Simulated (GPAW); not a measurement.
# Cl K ELNES/XANES of PdCl2 (P2_1/c) from DFT

Aim: the near-edge shape at the Cl K edge of PdCl2 (P2_1/c), and what the core hole does to it.

Method: X-ray absorption from dipole matrix elements to empty bands, plane-wave PAW LDA, in GPAW 26.7.0.

### 1. The starting structure

It takes space group P2_1/c (No. 14, monoclinic). Conventional cell: a = 5.642 Å, b = 3.975 Å, c = 6.450 Å, α = 90.00°, β = 107.63°, γ = 90.00°. Pd has 4 Cl at 2.32 Å nearest. Nearest to Cl lie 2 Pd at 2.32 Å. Farther neighbours and most contacts between anions are not listed.

As a file:

```xyz
6
Lattice="5.6425 0.0000 0.0000 0.0000 3.9746 0.0000 -1.9534 0.0000 6.1475" Properties=species:S:1:pos:R:3 pbc="T T T"
Pd    0.0000    1.9873    0.0000
Pd   -0.9767    0.0000    3.0737
Cl   -0.1870    1.0289    4.9944
Cl    2.8994    3.0162    4.2268
Cl    3.8761    2.9457    1.1530
Cl    0.7897    0.9584    1.9207
```

### 2. The field without a hole

The ground state comes first: it tells whether the system has a gap, which decides how the excited electron is treated.

Contents of scf.py:

```python
import numpy as np
from ase import Atoms
from ase.parallel import parprint, paropen
from gpaw import GPAW, PW, FermiDirac, Mixer, MixerDif, setup_paths
from gpaw.test import gen
setup_paths.insert(0, '.')
gen('Cl', name='nch1s', xcname='LDA', corehole=(1, 0, 0), write_xml=True)
from gpaw.mpi import world
world.barrier()

atoms = Atoms('Pd2Cl4',
    cell=[[5.64249928, 0, 0],
     [0, 3.97461697, 0],
     [-1.95339623, 0, 6.14747014]],
    scaled_positions=[[0, 0.5, 0],
     [0, 0, 0.5],
     [0.24811479, 0.25887095, 0.81243622],
     [0.75188521, 0.75887095, 0.68756378],
     [0.75188521, 0.74112905, 0.18756378],
     [0.24811479, 0.24112905, 0.31243622]],
    pbc=True)
atoms.calc = calc = GPAW(legacy_gpaw=True, mode=PW(430), xc='LDA', setups={2: 'nch1s'},
    kpts={'size': (5, 6, 4), 'gamma': True}, occupations=FermiDirac(0.05),
    charge=0, mixer=Mixer(0.1, 5, 50), maxiter=150,
    convergence={'density': 0.0001}, txt='scf.txt')
energy = atoms.get_potential_energy() + calc.get_reference_energy()
ef = calc.get_fermi_level()
out = dict(energy=energy, fermi=ef, forces=atoms.get_forces().tolist())
parprint(f'all-electron energy {energy:.4f} eV, Fermi level {ef:.4f} eV')
ev = np.array([[calc.get_eigenvalues(k, s) for k in range(len(calc.get_ibz_k_points()))] for s in range(calc.get_number_of_spins())])
out['homo'], out['lumo'], out['counts'] = ev[ev < ef].max(), ev[ev > ef].min(), sorted(set((ev < ef).sum((0, 2)).tolist()))
out['filled'] = (ev[:, 0] < ef).sum(1).tolist()
import json
with paropen('out.json', 'w') as f:
    json.dump(out, f)
```

Launch:

```bash
> OMP_NUM_THREADS=1 mpirun -n 4 gpaw python scf.py
```

Numbers of over 12 decimals in the logs are rounded to 6 here.

Log:

```text
Input parameters:
  convergence: {density: 0.0001}
  kpts: {gamma: True,
         size: (5, 6, 4)}
  maxiter: 150
  mixer: {backend: pulay,
          beta: 0.1,
          method: separate,
          nmaxold: 5,
          weight: 50}
  mode: {ecut: 430.0,
         name: pw}
  occupations: {fixmagmom: False,
                name: fermi-dirac,
                width: 0.05}
  setups: {2: nch1s}

Initialize ...

[... PAW data sets ...]

Reference energy: -324272.674732  # eV

Spin-paired calculation

[... convergence settings ...]
Symmetries present (total): 1
  [... symmetry matrices ...]

120 k-points: 5 x 6 x 4 Monkhorst-Pack grid + [0.000000,1/12,1/8]
62 k-points in the irreducible part of the Brillouin zone
       k-points in crystal coordinates                weights
   0:     0.00000000    0.00000000    0.00000000          1/120
   1:     0.00000000    0.00000000    0.25000000          2/120
   2:     0.00000000    0.00000000    0.50000000          1/120
   3:     0.00000000    0.16666667   -0.25000000          2/120
   4:     0.00000000    0.16666667    0.00000000          2/120
   5:     0.00000000    0.16666667    0.25000000          2/120
   6:     0.00000000    0.16666667    0.50000000          2/120
   7:     0.00000000    0.33333333   -0.25000000          2/120
   8:     0.00000000    0.33333333    0.00000000          2/120
   9:     0.00000000    0.33333333    0.25000000          2/120
          ...
  61:     0.40000000    0.50000000    0.50000000          2/120

Wave functions: Plane wave expansion
  Cutoff energy: 430.000 eV
  Number of coefficients (min, max): 2781, 2816
  Pulay-stress correction: 0.000000 eV/Ang^3 (de/decut=0.000000)
  Using FFTW library
  Wavefunction extrapolation:
    Improved wavefunction reuse through dual PAW basis

Occupation numbers: Fermi-Dirac:
  width: 0.0500  # eV

Eigensolver
   Davidson(niter=2)

Densities:
  Coarse grid: 27*20*32 grid
  Fine grid: 54*40*64 grid
  Total Charge: 0.000000

Density mixing:
  Method: separate
  Backend: pulay
  Linear mixing parameter: 0.1
  old densities: 5
  Width of damping distribution: 1.1
  Damping of long wavelength oscillations: 50

[... Hamiltonian set-up ...]
Number of atoms: 6
Number of atomic orbitals: 40
Number of bands in calculation: 40
Number of valence electrons: 60
Bands to converge: occupied

... initialized

Initializing position-dependent things.

Density initialized from atomic densities
Creating initial wave functions:
  40 bands from LCAO basis set

          Cl      Cl

       Pd            Cl
            Cl
           Pd

Atomic positions and initial magnetic moments

Positions:
   0 Pd     0.000000    1.987308    0.000000    ( 0.0000,  0.0000,  0.0000)
   1 Pd    -0.976698    0.000000    3.073735    ( 0.0000,  0.0000,  0.0000)
   2 Cl    -0.187022    1.028913    4.994427    ( 0.0000,  0.0000,  0.0000)
   3 Cl     2.899427    3.016221    4.226778    ( 0.0000,  0.0000,  0.0000)
   4 Cl     3.876125    2.945704    1.153043    ( 0.0000,  0.0000,  0.0000)
   5 Cl     0.789676    0.958396    1.920692    ( 0.0000,  0.0000,  0.0000)

Unit cell:
           periodic     x           y           z      points  spacing
  1. axis:    yes    5.642499    0.000000    0.000000    27     0.1992
  2. axis:    yes    0.000000    3.974617    0.000000    20     0.1987
  3. axis:    yes   -1.953396    0.000000    6.147470    32     0.1921

  Lengths:   5.642499   3.974617   6.450360
  Angles:   90.000000 107.627973  90.000000

Effective grid spacing dv^(1/3) = 0.1998

iter:   1   -28.247513
iter:   2   -24.569890   -0.77  -1.22
iter:   3   -22.417635   -0.38  -1.36
iter:   4   -22.308223   -1.96  -1.61
iter:   5   -22.103681   -2.17  -1.69
iter:   6   -22.049009   -1.92  -2.05
iter:   7   -22.035303   -2.63  -2.37
iter:   8   -22.032481c  -3.33  -2.80
iter:   9   -22.032982c  -3.79  -3.01
iter:  10   -22.032927c  -3.71  -2.89
iter:  11   -22.032368c  -4.30  -3.03
iter:  12   -22.032358c  -5.00  -3.42
iter:  13   -22.032380c  -5.23  -3.45
iter:  14   -22.032317c  -5.04  -3.51
iter:  15   -22.032308c  -6.43  -3.94
iter:  16   -22.032308c  -7.16  -4.33c
iter:  17   -22.032308c  -7.09  -4.41c
iter:  18   -22.032307c  -7.09  -4.43c
iter:  19   -22.032307c  -7.53c -4.62c

Converged after 19 iterations.

Dipole moment: (0.000000, 0.000000, -0.000000) |e|*Ang

Energy contributions relative to reference atoms: (reference = -324272.674732)

Kinetic:         -0.814895
Potential:       -8.736638
External:        +0.000000
XC:             -12.037972
Entropy (-ST):   -0.000129
Local:           -0.442737
SIC:             +0.000000
--------------------------
Free energy:    -22.032372
Extrapolated:   -22.032307

Showing only first 2 kpts
 Kpt  Band  Eigenvalues  Occupancy
  0    28      2.07294    2.00000
  0    29      2.41769    1.99988
  0    30      3.74547    0.00000
  0    31      4.51034    0.00000

  1    28      1.98579    2.00000
  1    29      2.32980    1.99998
  1    30      3.67429    0.00000
  1    31      4.09133    0.00000

Fermi level: 2.90543

Gap: 0.560 eV
Transition (v -> c):
  (s=0, k=47, n=29, [0.40, 0.00, 0.00]) -> (s=0, k=49, n=30, [0.40, 0.00, 0.50])
Direct/indirect transitions are different
Direct gap: 0.834 eV
Transition at: (s=0, k=46, n=29, [0.40, 0.00, -0.25])

Forces in eV/Ang:
  0 Pd    0.00000   -0.00000   -0.00000
  1 Pd    0.00000   -0.00000   -0.00000
  2 Cl   -0.45101   -0.01115   -0.12798
  3 Cl    0.45101   -0.01115    0.12798
  4 Cl    0.45101    0.01115    0.12798
  5 Cl   -0.45101    0.01115   -0.12798
Scalar-relativistic atomic LDA calculation for Cl (Chlorine, Z=17)
Core hole in 1s state (1s occupation: 2.0)
450 radial gridpoints.
|------------------------------------------------|
|------------------------------------------------|
[... the atom generator's iteration count ...]

Energy contributions:
-------------------------
Kinetic:     +461.711596
XC:           -26.712365
Potential:   -895.068763
-------------------------
Total:       -460.069532

state      eigenvalue         ekin         rmax
-----------------------------------------------
1s^2.0 :  -100.742161   137.761138        0.060
2s^2.0 :    -9.249220    21.499282        0.363
2p^6.0 :    -7.042117    20.643037        0.301
3s^2.0 :    -0.760282     3.449200        1.278
3p^5.0 :    -0.319739     2.486826        1.424
-----------------------------------------------
(units: Bohr and Hartree)

Generating PAW setup
Kinetic energy of the core from tauc = 443.785911
Cutoffs:
rc(s)=1.500
rc(p)=1.500
rc(d)=1.500
rc(vbar)=1.350
rc(comp)=1.500
rc(nct)=1.500

Kinetic energy of the core states: 442.379064
Charge: 0.0
Core electrons: 10.0
Valence electrons: 7.0
Pseudo-core charge: 0.174518
Shape function alpha=4.444
Pseudo-electron charge 7.502891
state    eigenvalue         norm
--------------------------------
3s(2) :    -0.760282     1.143215
*s    :     0.239718
3p(5) :    -0.319739     1.008389
*p    :     0.680261
*d    :     0.000000
--------------------------------

Diagonalizing with gridspacing h=0.050

state   all-electron     PAW
-------------------------------
3s:      -0.760282    -0.760987
3p:      -0.319739    -0.320416
*d:                    0.046341
*f:                    0.076040
-------------------------------
all-electron energy -324294.7070 eV, Fermi level 2.9054 eV
```

The job ended after 41 s (4 MPI ranks of Arm Neoverse V1, shared host; peak memory 0.23 GiB; 2.7 min of CPU time).

The mesh shows a gap of 0.56 eV, so the hole is first treated in a charged cell, without the excited electron.

### 3. Spectrum without a core hole, Cl atom 3

Without a hole the spectrum is the empty density of states of the right symmetry on the absorber, weighted by matrix elements. It needs only the small cell and serves as the baseline. The data set with a hole of occupation 0 only carries the core orbital.

The absorber has 2 Pd at 2.32 Å (bent, 110°, site symmetry 1).

Contents of xas.py:

```python
import numpy as np
from ase import Atoms
from ase.parallel import parprint, paropen
from gpaw import GPAW, PW, FermiDirac, Mixer, MixerDif, setup_paths
from gpaw.test import gen
setup_paths.insert(0, '.')
gen('Cl', name='nch1s', xcname='LDA', corehole=(1, 0, 0), write_xml=True)
from gpaw.mpi import world
world.barrier()

atoms = Atoms('Pd2Cl4',
    cell=[[5.64249928, 0, 0],
     [0, 3.97461697, 0],
     [-1.95339623, 0, 6.14747014]],
    scaled_positions=[[0, 0.5, 0],
     [0, 0, 0.5],
     [0.24811479, 0.25887095, 0.81243622],
     [0.75188521, 0.75887095, 0.68756378],
     [0.75188521, 0.74112905, 0.18756378],
     [0.24811479, 0.24112905, 0.31243622]],
    pbc=True)
atoms.calc = calc = GPAW(legacy_gpaw=True, mode=PW(430), xc='LDA', setups={2: 'nch1s'},
    kpts={'size': (5, 6, 4), 'gamma': True}, occupations=FermiDirac(0.02),
    charge=0, mixer=Mixer(0.1, 5, 50), maxiter=150,
    convergence={'density': 0.0001}, txt='scf.txt')
energy = atoms.get_potential_energy() + calc.get_reference_energy()
ef = calc.get_fermi_level()
out = dict(energy=energy, fermi=ef, forces=atoms.get_forces().tolist())
parprint(f'all-electron energy {energy:.4f} eV, Fermi level {ef:.4f} eV')
ev = np.array([[calc.get_eigenvalues(k, s) for k in range(len(calc.get_ibz_k_points()))] for s in range(calc.get_number_of_spins())])
out['homo'], out['lumo'], out['counts'] = ev[ev < ef].max(), ev[ev > ef].min(), sorted(set((ev < ef).sum((0, 2)).tolist()))
out['filled'] = (ev[:, 0] < ef).sum(1).tolist()

from ase.units import Ha
from gpaw.xas import dipole_matrix_elements
nb = int(calc.get_number_of_electrons() / 2) + 95
top, nb = nb, nb + 8 + nb // 12
nscf = calc.fixed_density(kpts={'size': (4, 5, 3), 'gamma': True}, nbands=nb,
    convergence={'bands': top, 'eigenstates': 1e-5}, maxiter=60, txt='nscf.txt')
cell = atoms.cell.array
ops = [cell.T @ U.T @ np.linalg.inv(cell.T) for U in nscf.wfs.kd.symmetry.op_scc]
filled = [30]  # bands filled in the ground state, by spin
E = np.arange(-25, 34, 0.1)
fwhm = np.interp(E, [4, 25], [0.9, 3.5])
Y, X, zero, highest = 0, 0, 1e9, 1e9
for spin in range(nscf.get_number_of_spins()):
    wfs = nscf.wfs
    A = dipole_matrix_elements(wfs.setups[2])
    eps = np.zeros((wfs.kd.nibzkpts, nb))
    d = np.zeros((3, A.shape[1], wfs.kd.nibzkpts, nb), complex)
    for kpt in wfs.kpt_u:
        if kpt.s == spin and 2 in kpt.P_ani:
            eps[kpt.k] = kpt.eps_n * Ha
            d[:, :, kpt.k] = (kpt.weight * wfs.nspins / 2) ** 0.5 * np.inner(A, kpt.P_ani[2])
    world.sum(eps)
    world.sum(d)
    T = np.einsum('amkn,bmkn->abkn', d, d.conj()).real
    T = sum(np.einsum('ai,ijkn,bj->abkn', R, T, R) for R in ops) / len(ops)
    empty = np.ones_like(eps, bool) & (np.arange(nb) >= filled[spin])
    zero, highest = min(zero, eps[empty].min()), min(highest, eps[:, top - 1].min())
    lines = [(eps, T, empty)] if spin == 0 else lines + [(eps, T, empty)]
for eps, T, empty in lines:
    f = np.einsum('aakn->akn', T).reshape(3, -1)
    x = eps.ravel() - zero
    w = np.interp(x, E, fwhm) / 2.35482
    g = np.exp(-0.5 * ((E[:, None] - x) / w) ** 2) / (w * (2 * np.pi) ** 0.5)
    Y = Y + (f * empty.ravel()) @ g.T
    X = X + (f * ~empty.ravel()) @ g.T
out.update(E=E.round(2).tolist(), xas=Y.tolist(), xes=X.tolist(), zero=zero, valid=highest - zero, nk=len(eps), nb=nb)
for i in range(0, len(E), 10):
    parprint(f'{E[i]:7.2f}', *(f'{v:10.3e}' for v in Y[:, i]))
import json
with paropen('out.json', 'w') as f:
    json.dump(out, f)
```

Launch:

```bash
> OMP_NUM_THREADS=1 mpirun -n 4 gpaw python xas.py
```

Log:

```text
Input parameters:
  convergence: {density: 0.0001}
  kpts: {gamma: True,
         size: (5, 6, 4)}
  maxiter: 150
  mixer: {backend: pulay,
          beta: 0.1,
          method: separate,
          nmaxold: 5,
          weight: 50}
  mode: {ecut: 430.0,
         name: pw}
  occupations: {fixmagmom: False,
                name: fermi-dirac,
                width: 0.02}
  setups: {2: nch1s}

Initialize ...

[...]
*p    :     0.680261
*d    :     0.000000
--------------------------------

Diagonalizing with gridspacing h=0.050

state   all-electron     PAW
-------------------------------
3s:      -0.760282    -0.760987
3p:      -0.319739    -0.320416
*d:                    0.046341
*f:                    0.076040
-------------------------------
all-electron energy -324294.7071 eV, Fermi level 2.9028 eV
[...]
32.00  1.777e-06  2.299e-06  1.893e-06
  33.00  1.970e-06  2.221e-06  2.025e-06
[key lines of the parts left out:]
Converged after 19 iterations.
Dipole moment: (0.000000, 0.000000, -0.000000) |e|*Ang
Free energy:    -22.032355
Fermi level: 2.90281
```

Run time: 99 s. Hardware: 4 MPI ranks; peak memory 0.34 GiB.

The Cl K spectrum, Cl atom 3, no core hole (energy from the lowest empty level; intensity scaled to a mean of 1 over the first 20 eV; polarised curves are means over the symmetry-equivalent atoms):

| E (eV) | isotropic | ε ∥ x | ε ∥ y | ε ∥ z |
| --- | --- | --- | --- | --- |
| -2.0 | 0.00 | 0.00 | 0.00 | 0.00 |
| -1.5 | 0.00 | 0.00 | 0.00 | 0.00 |
| -1.0 | 0.00 | 0.01 | 0.00 | 0.00 |
| -0.5 | 0.10 | 0.19 | 0.04 | 0.07 |
| 0.0 | 0.94 | 1.58 | 0.37 | 0.88 |
| 0.5 | 2.89 | 4.22 | 1.24 | 3.23 |
| 1.0 | 2.58 | 2.99 | 1.23 | 3.51 |
| 1.5 | 0.86 | 0.58 | 0.48 | 1.50 |
| 2.0 | 0.13 | 0.04 | 0.08 | 0.25 |
| 2.5 | 0.01 | 0.00 | 0.00 | 0.01 |
| 3.0 | 0.00 | 0.00 | 0.00 | 0.00 |
| 3.5 | 0.01 | 0.02 | 0.01 | 0.01 |
| 4.0 | 0.11 | 0.13 | 0.08 | 0.13 |
| 4.5 | 0.42 | 0.42 | 0.33 | 0.51 |
| 5.0 | 0.96 | 0.88 | 0.89 | 1.11 |
| 5.5 | 1.50 | 1.31 | 1.57 | 1.61 |
| 6.0 | 1.55 | 1.25 | 1.92 | 1.48 |
| 6.5 | 1.10 | 0.85 | 1.59 | 0.86 |
| 7.0 | 0.62 | 0.52 | 0.91 | 0.42 |
| 7.5 | 0.55 | 0.60 | 0.65 | 0.39 |
| 8.0 | 0.79 | 0.99 | 0.81 | 0.58 |
| 8.5 | 1.09 | 1.39 | 0.99 | 0.89 |
| 9.0 | 1.33 | 1.67 | 1.08 | 1.23 |
| 9.5 | 1.47 | 1.78 | 1.13 | 1.49 |
| 10.0 | 1.49 | 1.73 | 1.16 | 1.57 |
| 10.5 | 1.41 | 1.59 | 1.11 | 1.52 |
| 11.0 | 1.33 | 1.43 | 1.03 | 1.54 |
| 11.5 | 1.30 | 1.29 | 0.96 | 1.66 |
| 12.0 | 1.24 | 1.12 | 0.88 | 1.72 |
| 12.5 | 1.12 | 0.94 | 0.79 | 1.64 |
| 13.0 | 0.99 | 0.79 | 0.73 | 1.44 |
| 13.5 | 0.88 | 0.71 | 0.73 | 1.21 |
| 14.0 | 0.81 | 0.68 | 0.76 | 0.99 |
| 14.5 | 0.77 | 0.69 | 0.80 | 0.82 |
| 15.0 | 0.76 | 0.72 | 0.85 | 0.72 |
| 15.5 | 0.78 | 0.76 | 0.90 | 0.68 |
| 16.0 | 0.82 | 0.80 | 0.96 | 0.70 |
| 16.5 | 0.87 | 0.85 | 1.02 | 0.75 |
| 17.0 | 0.92 | 0.90 | 1.07 | 0.80 |
| 17.5 | 0.98 | 0.95 | 1.13 | 0.84 |
| 18.0 | 1.03 | 1.02 | 1.20 | 0.87 |
| 18.5 | 1.09 | 1.09 | 1.26 | 0.91 |
| 19.0 | 1.13 | 1.15 | 1.30 | 0.95 |
| 19.5 | 1.15 | 1.17 | 1.30 | 0.99 |
| 20.0 | 1.14 | 1.15 | 1.25 | 1.00 |
| 20.5 | 1.09 | 1.11 | 1.16 | 1.00 |
| 21.0 | 1.04 | 1.05 | 1.06 | 1.00 |
| 21.5 | 0.99 | 1.01 | 0.96 | 1.00 |
| 22.0 | 0.96 | 0.98 | 0.89 | 1.00 |
| 22.5 | 0.94 | 0.97 | 0.85 | 1.00 |
| 23.0 | 0.94 | 0.97 | 0.84 | 1.00 |
| 23.5 | 0.94 | 0.97 | 0.85 | 1.01 |
| 24.0 | 0.96 | 0.99 | 0.87 | 1.01 |
| 24.5 | 0.97 | 1.01 | 0.89 | 1.02 |
| 25.0 | 0.98 | 1.02 | 0.91 | 1.02 |
| 25.5 | 0.99 | 1.03 | 0.92 | 1.02 |
| 26.0 | 0.98 | 1.01 | 0.93 | 1.00 |
| 26.5 | 0.97 | 0.99 | 0.94 | 0.98 |
| 27.0 | 0.95 | 0.95 | 0.95 | 0.95 |
| 27.5 | 0.93 | 0.91 | 0.96 | 0.92 |
| 28.0 | 0.91 | 0.88 | 0.98 | 0.88 |
| 28.5 | 0.90 | 0.84 | 1.00 | 0.85 |
| 29.0 | 0.89 | 0.82 | 1.02 | 0.83 |
| 29.5 | 0.89 | 0.80 | 1.04 | 0.82 |
| 30.0 | 0.90 | 0.79 | 1.07 | 0.83 |
| 30.5 | 0.91 | 0.80 | 1.09 | 0.84 |
| 31.0 | 0.93 | 0.81 | 1.11 | 0.86 |
| 31.5 | 0.94 | 0.83 | 1.11 | 0.89 |
| 32.0 | 0.96 | 0.85 | 1.11 | 0.91 |

Main maxima below 24 eV (height): 0.7 eV (3.19), 5.8 eV (1.60), 9.8 eV (1.50) and 19.5 eV (1.15). A K edge sees empty p states; the first features are Cl p mixed into the empty d states of the Pd neighbours, and the broad ones above probably into the cations' higher empty bands.

The same matrix elements for filled bands give the Cl K emission of Cl atom 3 (ground-state approximation; energy from the lowest empty level, largest value 1):

| E (eV) | emission |
| --- | --- |
| -24.00 | 0.00 |
| -23.25 | 0.00 |
| -22.50 | 0.00 |
| -21.75 | 0.00 |
| -21.00 | 0.00 |
| -20.25 | 0.00 |
| -19.50 | 0.00 |
| -18.75 | 0.00 |
| -18.00 | 0.00 |
| -17.25 | 0.00 |
| -16.50 | 0.00 |
| -15.75 | 0.01 |
| -15.00 | 0.00 |
| -14.25 | 0.00 |
| -13.50 | 0.00 |
| -12.75 | 0.00 |
| -12.00 | 0.00 |
| -11.25 | 0.00 |
| -10.50 | 0.00 |
| -9.75 | 0.00 |
| -9.00 | 0.00 |
| -8.25 | 0.00 |
| -7.50 | 0.01 |
| -6.75 | 0.23 |
| -6.00 | 0.68 |
| -5.25 | 0.84 |
| -4.50 | 0.98 |
| -3.75 | 0.93 |
| -3.00 | 0.90 |
| -2.25 | 0.74 |
| -1.50 | 0.63 |
| -0.75 | 0.43 |
| 0.00 | 0.02 |
| 0.75 | 0.00 |
| 1.50 | 0.00 |
| 2.25 | 0.00 |
| 3.00 | 0.00 |

Emission maxima: -4.2 eV (1.00).

### 4. Supercell without a hole, the energy reference

The photon energy needs a difference of total energies, so the cell and mesh of the coming hole run are first run without a hole.

scf.py, as its differences from that of step 2:

```diff
@@ -10,15 +10,21 @@
 
-atoms = Atoms('Pd2Cl4',
-    cell=[[5.64249928, 0, 0],
-     [0, 3.97461697, 0],
-     [-1.95339623, 0, 6.14747014]],
-    scaled_positions=[[0, 0.5, 0],
-     [0, 0, 0.5],
-     [0.24811479, 0.25887095, 0.81243622],
-     [0.75188521, 0.75887095, 0.68756378],
-     [0.75188521, 0.74112905, 0.18756378],
-     [0.24811479, 0.24112905, 0.31243622]],
+atoms = Atoms('Pd4Cl8',
+    cell=[[-5.64249928, 3.97461697, 0],
+     [-5.64249928, -3.97461697, 0],
+     [3.68910305, 0, 6.14747014]],
+    scaled_positions=[[0.25, 0.75, 0],
+     [0.75, 0.25, 0],
+     [0.25, 0.25, 0.5],
+     [0.75, 0.75, 0.5],
+     [0.41159619, 0.15272524, 0.81243622],
+     [0.91159619, 0.65272524, 0.81243622],
+     [0.34727476, 0.58840381, 0.68756378],
+     [0.84727476, 0.08840381, 0.68756378],
+     [0.08840381, 0.34727476, 0.18756378],
+     [0.58840381, 0.84727476, 0.18756378],
+     [0.15272524, 0.91159619, 0.31243622],
+     [0.65272524, 0.41159619, 0.31243622]],
     pbc=True)
-atoms.calc = calc = GPAW(legacy_gpaw=True, mode=PW(430), xc='LDA', setups={2: 'nch1s'},
-    kpts={'size': (5, 6, 4), 'gamma': True}, occupations=FermiDirac(0.05),
+atoms.calc = calc = GPAW(legacy_gpaw=True, mode=PW(430), xc='LDA', setups={4: 'nch1s'},
+    kpts={'size': (3, 3, 3), 'gamma': True}, occupations=FermiDirac(0.02),
     charge=0, mixer=Mixer(0.1, 5, 50), maxiter=150,
```

Launch:

```bash
> OMP_NUM_THREADS=1 mpirun -n 4 gpaw python scf.py
```

Log:

```text
Input parameters:
  convergence: {density: 0.0001}
  kpts: {gamma: True,
         size: (3, 3, 3)}
  maxiter: 150
  mixer: {backend: pulay,
          beta: 0.1,
          method: separate,
          nmaxold: 5,
          weight: 50}
  mode: {ecut: 430.0,
         name: pw}
  occupations: {fixmagmom: False,
                name: fermi-dirac,
                width: 0.02}
  setups: {4: nch1s}

Initialize ...

[...]
3s(2) :    -0.760282     1.143215
*s    :     0.239718
3p(5) :    -0.319739     1.008389
*p    :     0.680261
*d    :     0.000000
--------------------------------

Diagonalizing with gridspacing h=0.050

state   all-electron     PAW
-------------------------------
3s:      -0.760282    -0.760987
3p:      -0.319739    -0.320416
*d:                    0.046341
*f:                    0.076040
-------------------------------
all-electron energy -648589.4141 eV, Fermi level 2.8586 eV
[key lines of the parts left out:]
Converged after 19 iterations.
Dipole moment: (-0.000000, 0.000000, -0.000000) |e|*Ang
Free energy:    -44.064639
Fermi level: 2.85861
```

Run time: 68 s. Hardware: 4 MPI ranks; peak memory 0.29 GiB.

Reference energy: -648589.414 eV with the cores included.

(Part 1 of 3 ends here.)

[Banner, clock and machine lines of the logs are left out without a mark of their own.]

[Logs are printed without paths, hosts, clocks, repeated set-up lines and the standing remarks that a program may print on its own settings, such as how far it seeks lower states.]

[Hosts, paths, dates, database ids (printed as entryN), source tags and the programs' standing remarks are cut or masked in the printed files.]

[Lists of maxima count a maximum above −3 eV only where it reaches 4 % of the highest in the window and stands out from its surroundings by 2 % of it (1.5 % where it reaches 55 %); shoulders and weaker maxima are passed over, and of the rest the first, up to two pre-edge ones and the few strongest are named.]
